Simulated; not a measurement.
# Simulated XPS, UPS and emission spectra of CmPd3, part 4 of 5

What would valence photoemission of CmPd3 look like, and what sets its shape?

DFT, PBEsol, plane-wave PAW, default files, scalar-relativistic (the session's first sound run).

So far, absolute magnetization (μB): step 2 (self-consistent run, DOS and bands, PBEsol) 7.00; step 3 (with spin–orbit coupling, PBEsol spin-orbit) 6.65; step 4 (with a Hubbard U, PBEsol+U) 7.19; step 5 (with RPBE) 7.01; step 6 (with LDA) 6.99.

In doubt: an open 5f shell, unless half filled, can sit in one of many states, so energies may not be the lowest and differences between runs may mislead.

**7. Another Hubbard U: Cm 3.6 eV**

This step: DFT, PBEsol+U, plane-wave PAW, default files, scalar-relativistic.

U isn't known exactly, so another value shows how far the peaks follow it.

Contents of input.yaml:

```yaml
crystal:
  lattice:
    - [4.147, 0.0, 0.0]
    - [0.0, 4.147, 0.0]
    - [0.0, 0.0, 4.147]
  atoms:
    - { symbol: Cm, position: [0.0, 0.0, 0.0], spin: 7.0 }
    - { symbol: Pd, position: [0.5, 0.5, 0.0] }
    - { symbol: Pd, position: [0.5, 0.0, 0.5] }
    - { symbol: Pd, position: [0.0, 0.5, 0.5] }
magnetization:
  spin_polarized: true
kpoints:
  mp_grid: { grid: [8, 8, 8] }
  band_path:
    path:
      - [[0.0, 0.0, 0.0], [0.0, 0.5, 0.0], [0.5, 0.5, 0.0], [0.0, 0.0, 0.0], [0.5, 0.5, 0.5], [0.0, 0.5, 0.0]]
      - [[0.5, 0.5, 0.5], [0.5, 0.5, 0.0]]
    npoints: 15
scf:
  occupations: { method: fermi_dirac, width: 0.05 }
  n_extra_bands: 12
hamiltonian:
  xc: pbesol
  pseudopotentials: { kind: paw }
  hubbard: [{ species: Cm, l: f, u_eff: 3.6 }]
output:
  forces: true
  stress: true
  dos:
    projected: true
    de: 0.05
    e_range: [-30, 12]
    nscf_kmesh: { grid: [14, 14, 14] }
  fatbands: true
```

Launch:

```console
dft run input.yaml --threads 4 --pin off --max-ram 8192MiB --backend cpu --events-out ev --progress --plain --runs-dir out
```

Numbers of over 12 decimals in the logs are rounded to 6 here.

The program printed:

```text
[...]
Crystal: 4 atoms, lattice volume = 71.318 Å³
Basis set: ecut = 420 eV, 1365 PW (Γ), exchange–correlation on 60×60×60 points (8 copies of the dense FFT grid, shifted against one another)
Bands: 48, of which v1, the nominal top of the filled ones, is band 36 counted from 1 (35 counted from 0)
Symmetry: 48 space group operations
[...]
k-points: 35 of 512
[...]
Starting moments: Σ|m| = 7 μB on 1 of 4 sites
[...]
SCF iter   1: F=—  HF=-36734.582664 eV  |F-HF|=—  |Δ(HF+E_count)|=         —  Δρ=1.69e-1 (↑1.69e-1 ↓1.68e-1)  dr2=1.32e2  dr2_m=1.94e-2  M=7.102 μB ∫|m|=7.255 μB  β_m=0.30  ethr=3.10e-3  ⟨swp⟩=5.9  Hψ=10979  notcnv=0
[...]
SCF iter  11: F=-36716.462032 eV  HF=-36716.462032 eV  |F-HF|=2.75e-9  |Δ(HF+E_count)|=   1.30e-8  Δρ=1.52e-6 (↑1.09e-6 ↓1.52e-6)  dr2=5.10e-9  dr2_m=4.22e-10  M=7.022 μB ∫|m|=7.089 μB  ethr=5.33e-11  ⟨swp⟩=7.9  Hψ=12631  notcnv=0
SCF 1 converged in 11 iterations: F = -36716.462032 eV  dr2 = 5.10e-9
[...]
SCF converged after 11 iterations
Magnetization: 7.0221 μB (39.5111 up, 32.4889 down)
Absolute magnetization: 7.0941 μB (∫|ρ↑−ρ↓|, with the PAW one-centre terms)
[...]
Per-site moments (μB) at R_I (Å): [(6.774865, 1.209603), (-0.00158226, 1.209603), (-0.00158226, 1.209603), (-0.00158226, 1.209603)]
Free energy (F): -36716.462032 eV
[...]
Internal energy: -36716.448277 eV  (E = F + TS)
E sigma→0 (E₀):  -36716.455155 eV
Entropy (-TS):   -0.013755 eV (-3.439 meV/atom)
Fermi energy:    18.335489 eV
[...]
--- Stress (GPa, compression-positive) ---
       -4.186727       0.000000       0.000000
        0.000000      -4.186727       0.000000
        0.000000       0.000000      -4.186727
  P = ⅓ Tr σ = -4.1867 GPa (-41.867 kbar)
--- Band table (eV; the first three rows and the last of 70) ---
  k-point 0 ↑: bands = [... 32 lower, 16.2026, 17.4513, 17.4513, 17.9191, 18.3573, 18.3573, 18.3573, 22.0281, ... 8 higher]
  k-point 1 ↑: bands = [... 32 lower, 16.2990, 17.3738, 17.4853, 17.8356, 18.1069, 18.1069, 18.3576, 20.9158, ... 8 higher]
  k-point 2 ↑: bands = [... 32 lower, 16.5437, 17.1728, 17.5120, 17.5120, 17.5650, 17.6053, 18.3583, 19.3737, ... 8 higher]
  k-point 34 ↓: bands = [... 32 lower, 21.0529, 21.0529, 21.0529, 21.2620, 21.2620, 21.2620, 21.8259, 21.8259, ... 8 higher]
Occupation matrices written to <dir>
```

Wall time 21 s (4 threads of Arm Neoverse V2, shared host); peak memory 0.84 GiB; 79 s of CPU time.

This step gave:

```yaml
free_energy: -36716.4620 eV
energy_at_zero_smearing: -36716.4552 eV
smearing_term_ts: 0.01376 eV
fermi_energy: 18.34 eV
magnetization: 7.022 μB
absolute_magnetization: 7.094 μB
site_moments: 6.775, -0.001582, -0.001582, -0.001582 μB
pressure: -4.187 GPa
share_of_occupied_states_in_no_projected_shell: 0.015 of the occupied states in the window
dos_at_the_fermi_level: 1.532 states/eV/cell
```

The electronic bands at the labelled points (eV, zero at the Fermi level; # counts the bands kept):

```
          point  up #21  up #22  up #23  up #24  down #14  down #15  down #16  down #17
              Γ   -0.01   -0.01   -0.01    3.67     -0.01     -0.01     -0.01      2.95
0.53 of the way   -0.81   -0.77   -0.01    0.81     -1.01     -0.78     -0.01      0.77
              X   -1.24   -1.17   -0.66    0.00     -1.32     -1.25     -0.82     -0.01
0.47 of the way   -1.21   -0.99   -0.69   -0.58     -1.42     -1.11     -0.76     -0.57
              M   -1.43   -1.19   -1.12   -1.03     -1.62     -1.62     -1.20     -0.66
0.47 of the way   -1.03   -0.99   -0.48    0.29     -1.23     -1.01     -0.51      0.39
              Γ   -0.01   -0.01   -0.01    3.67     -0.01     -0.01     -0.01      2.95
0.47 of the way   -1.03   -1.03   -0.22    0.53     -1.26     -1.26     -0.23      0.80
              R   -0.31   -0.31    1.14    2.61     -0.32     -0.32      0.65      2.69
0.47 of the way   -1.43   -1.09   -0.41   -0.19     -1.35     -1.16     -0.42      0.03
              X   -1.24   -1.17   -0.66    0.00     -1.32     -1.25     -0.82     -0.01
      jump to R   -0.31   -0.31    1.14    2.61     -0.32     -0.32      0.65      2.69
0.47 of the way   -0.97   -0.63   -0.62    0.62     -0.93     -0.84     -0.62      1.06
              M   -1.43   -1.19   -1.12   -1.03     -1.62     -1.62     -1.20     -0.66
```

Of the projections kept (Cm s, Cm d, Cm f, Pd d, not projected), the largest for each band there; the rest of the weight can lie on other orbitals:

```
point     up #21              up #22              up #23     up #24   down #14            down #15            down #16            down #17
    Γ  Pd d 1.00           Pd d 1.00           Pd d 1.00  Cm d 0.66  Pd d 1.00           Pd d 1.00           Pd d 1.00           Cm f 0.70
    X  Pd d 0.95  not projected 0.61           Pd d 0.96  Pd d 1.00  Pd d 0.79  not projected 0.70           Pd d 0.99           Pd d 1.00
    M  Pd d 0.93           Pd d 1.00           Cm d 0.66  Pd d 0.88  Pd d 0.96           Pd d 0.96           Pd d 1.00           Cm d 0.63
    Γ  Pd d 1.00           Pd d 1.00           Pd d 1.00  Cm d 0.66  Pd d 1.00           Pd d 1.00           Pd d 1.00           Cm f 0.70
    R  Pd d 1.00           Pd d 1.00  not projected 0.98  Cm d 0.55  Pd d 1.00           Pd d 1.00  not projected 0.85  not projected 0.64
    X  Pd d 0.95  not projected 0.61           Pd d 0.96  Pd d 1.00  Pd d 0.79  not projected 0.70           Pd d 0.99           Pd d 1.00
```

This run's widths, added to any smearing of the DOS itself: Gaussian 0.2 eV, Lorentzian 0.05 eV plus 0.03 an eV of depth. Table of intensity by binding energy, zero at the Fermi level; values in % of the maximum within 13 eV:

```
binding energy (eV)  21.2 eV  40.8 eV  1486.7 eV  5950 eV  8047.8 eV
                  0     11.4     9.64       4.51     4.47       5.08
                  2     86.3     86.6       39.9     30.8       31.1
                  4     49.6     59.6       93.5     93.5       93.7
                  6    0.765    0.751      0.820     1.10       1.37
                  8    0.207    0.228      0.213    0.295      0.372
                 10    0.102    0.125      0.112    0.236      0.344
                 12        -   0.0955     0.0845    0.291      0.465
                 14        -    0.106     0.0953    0.502      0.840
                 16        -    0.220      0.203     1.41       2.40
                 18        -     4.35       4.06     31.5       54.1
                 20        -     1.25       1.17     9.09       15.6
                 22        -    0.925      0.870     6.74       11.6
```

Spectra as before, but with a recipe of its own (widths, and in some runs the light), which changes peak heights and what is resolved: Gaussian 0.2 eV, Lorentzian 0.05 eV plus 0.03 times the binding energy, linear light, analyser at 30°, Fermi edge at 300 K; some photon energies differ too.

The two runs compared:

```
                               quantity  this run  base run  difference
DOS at the Fermi level (states/eV/cell)     1.532    1.3147       0.217
```

**8. Another try**

In this try the input is made faulty on purpose, to show what that does.

This step: DFT, PBEsol, plane-wave PAW, default files, scalar-relativistic; changed: total_charge = 4, scf.max_iter = 60.

input.yaml, the sections that differ from step 7:

```yaml
kpoints:
  mp_grid: { grid: [8, 8, 8] }
scf:
  occupations: { method: fermi_dirac, width: 0.05 }
  n_extra_bands: 12
  max_iter: 60
hamiltonian:
  xc: pbesol
  pseudopotentials: { kind: paw }
output:
  forces: true
  stress: true
  dos:
    projected: true
    de: 0.05
    e_range: [-30, 12]
    nscf_kmesh: { grid: [14, 14, 14] }
total_charge: 4
# crystal, magnetization: as in step 7
```

The program printed:

```text
[...]
Crystal: 4 atoms, lattice volume = 71.318 Å³
Basis set: ecut = 420 eV, 1365 PW (Γ), exchange–correlation on 60×60×60 points (8 copies of the dense FFT grid, shifted against one another)
Bands: 46, of which v1, the nominal top of the filled ones, is band 34 counted from 1 (33 counted from 0)
Symmetry: 48 space group operations
[...]
k-points: 35 of 512
[...]
Starting moments: Σ|m| = 7 μB on 1 of 4 sites
[...]
SCF iter   1: F=—  HF=-36793.628353 eV  |F-HF|=—  |Δ(HF+E_count)|=         —  Δρ=9.16e-2 (↑9.16e-2 ↓7.47e-2)  dr2=2.25e1  dr2_m=9.26e-2  M=7.003 μB ∫|m|=7.003 μB  β_m=0.30  ethr=3.10e-3  ⟨swp⟩=5.7  Hψ=10965  notcnv=0  defer=25
[...]
SCF iter  28: F=-36787.503050 eV  HF=-36787.503050 eV  |F-HF|=1.07e-8  |Δ(HF+E_count)|=   7.60e-9  Δρ=2.73e-6 (↑2.73e-6 ↓1.56e-6)  dr2=1.20e-8  dr2_m=1.16e-9  M=5.508 μB ∫|m|=7.822 μB  ethr=9.14e-12  ⟨swp⟩=5.7  Hψ=10463  notcnv=0
SCF 1 converged in 28 iterations: F = -36787.503050 eV  dr2 = 1.20e-8
[...]
SCF converged after 28 iterations
Magnetization: 5.5082 μB (36.7541 up, 31.2459 down)
Absolute magnetization: 7.8222 μB (∫|ρ↑−ρ↓|, with the PAW one-centre terms)
[...]
Per-site moments (μB) at R_I (Å): [(6.417029, 1.209603), (-0.380657, 1.209603), (-0.380657, 1.209603), (-0.380657, 1.209603)]
Free energy (F): -36787.503050 eV
[...]
Internal energy: -36787.426724 eV  (E = F + TS)
E sigma→0 (E₀):  -36787.464887 eV
Entropy (-TS):   -0.076326 eV (-19.081 meV/atom)
Fermi energy:    17.095047 eV
[...]
--- Stress (GPa, compression-positive) ---
        8.496086       0.000000       0.000000
        0.000000       8.496086       0.000000
        0.000000       0.000000       8.496086
  P = ⅓ Tr σ = 8.4961 GPa (84.961 kbar)
--- Band table (eV; the first three rows and the last of 70) ---
  k-point 0 ↑: bands = [... 30 lower, 16.1406, 16.1406, 16.1406, 16.9467, 16.9467, 17.4306, 17.7171, 17.7171, ... 8 higher]
  k-point 1 ↑: bands = [... 30 lower, 16.2058, 16.2581, 16.2581, 16.8883, 17.0090, 17.3668, 17.5324, 17.5324, ... 8 higher]
  k-point 2 ↑: bands = [... 30 lower, 16.3012, 16.5330, 16.5330, 16.7538, 17.0920, 17.0920, 17.1158, 17.2239, ... 8 higher]
  k-point 34 ↓: bands = [... 30 lower, 17.1804, 18.9475, 19.7793, 19.7793, 19.7793, 19.8461, 19.8461, 19.8461, ... 8 higher]
```

Wall time 19 s (4 threads); peak memory 0.67 GiB; 69 s of CPU time.

Residual by cycle:

cycle, log10 residual and a bar from the least value:
```
        1        1.4 ##############################
        3        0.0 ##########################
        6       -1.9 ####################
        8       -2.8 #################
       11       -4.1 ############
       13       -5.1 #########
       16       -3.6 ##############
       18       -3.6 ##############
       21       -5.3 #########
       23       -6.4 #####
       26       -7.5 #
       28       -7.9
```

The run finished. A setting was moved off its sound value on purpose, so it serves as a test and not as the result.

The fault put into the input: a charge that the system can't hold (total_charge = 4).

The two runs compared:

```
                                                                             quantity   this run  sound run  difference
                                                                     free energy (eV)  -36787.50  -36716.81       -70.7
                                                         energy at zero smearing (eV)  -36787.46  -36716.81       -70.7
                                                                smearing term TS (eV)   0.076326   0.012382      0.0639
                                                                    Fermi energy (eV)     17.095     18.304       -1.21
                                                               gap by band count (eV)    -1.2289    -4.3478        3.12
                                                                   magnetization (μB)     5.5082     6.9816       -1.47
                                                          absolute magnetization (μB)     7.8222     6.9988       0.823
                                                                       pressure (GPa)     8.4961    -5.6567        14.2
share of occupied states in no projected shell (of the occupied states in the window)     0.0084      0.015     -0.0066
                                              DOS at the Fermi level (states/eV/cell)     10.011     1.3147        8.70
```

The pressure changes sign: 8.50 GPa against -5.66 GPa.

(Part 4 of 5 ends here.)

[Logs are printed without paths, hosts, clocks, repeated set-up lines and the standing remarks that a program may print on its own settings, such as how far it seeks lower states.]

[Hosts, paths, dates, database ids (printed as entryN), source tags and the programs' standing remarks are cut or masked in the printed files.]

[Maps of the electrostatic potential energy from the program leave out the sawtooth potential of an applied field or a dipole correction, so their vacuum need not be flat; work functions include it.]

[Peak lists hold at most the 14 tallest peaks of each spectrum; further lines can be left out.]
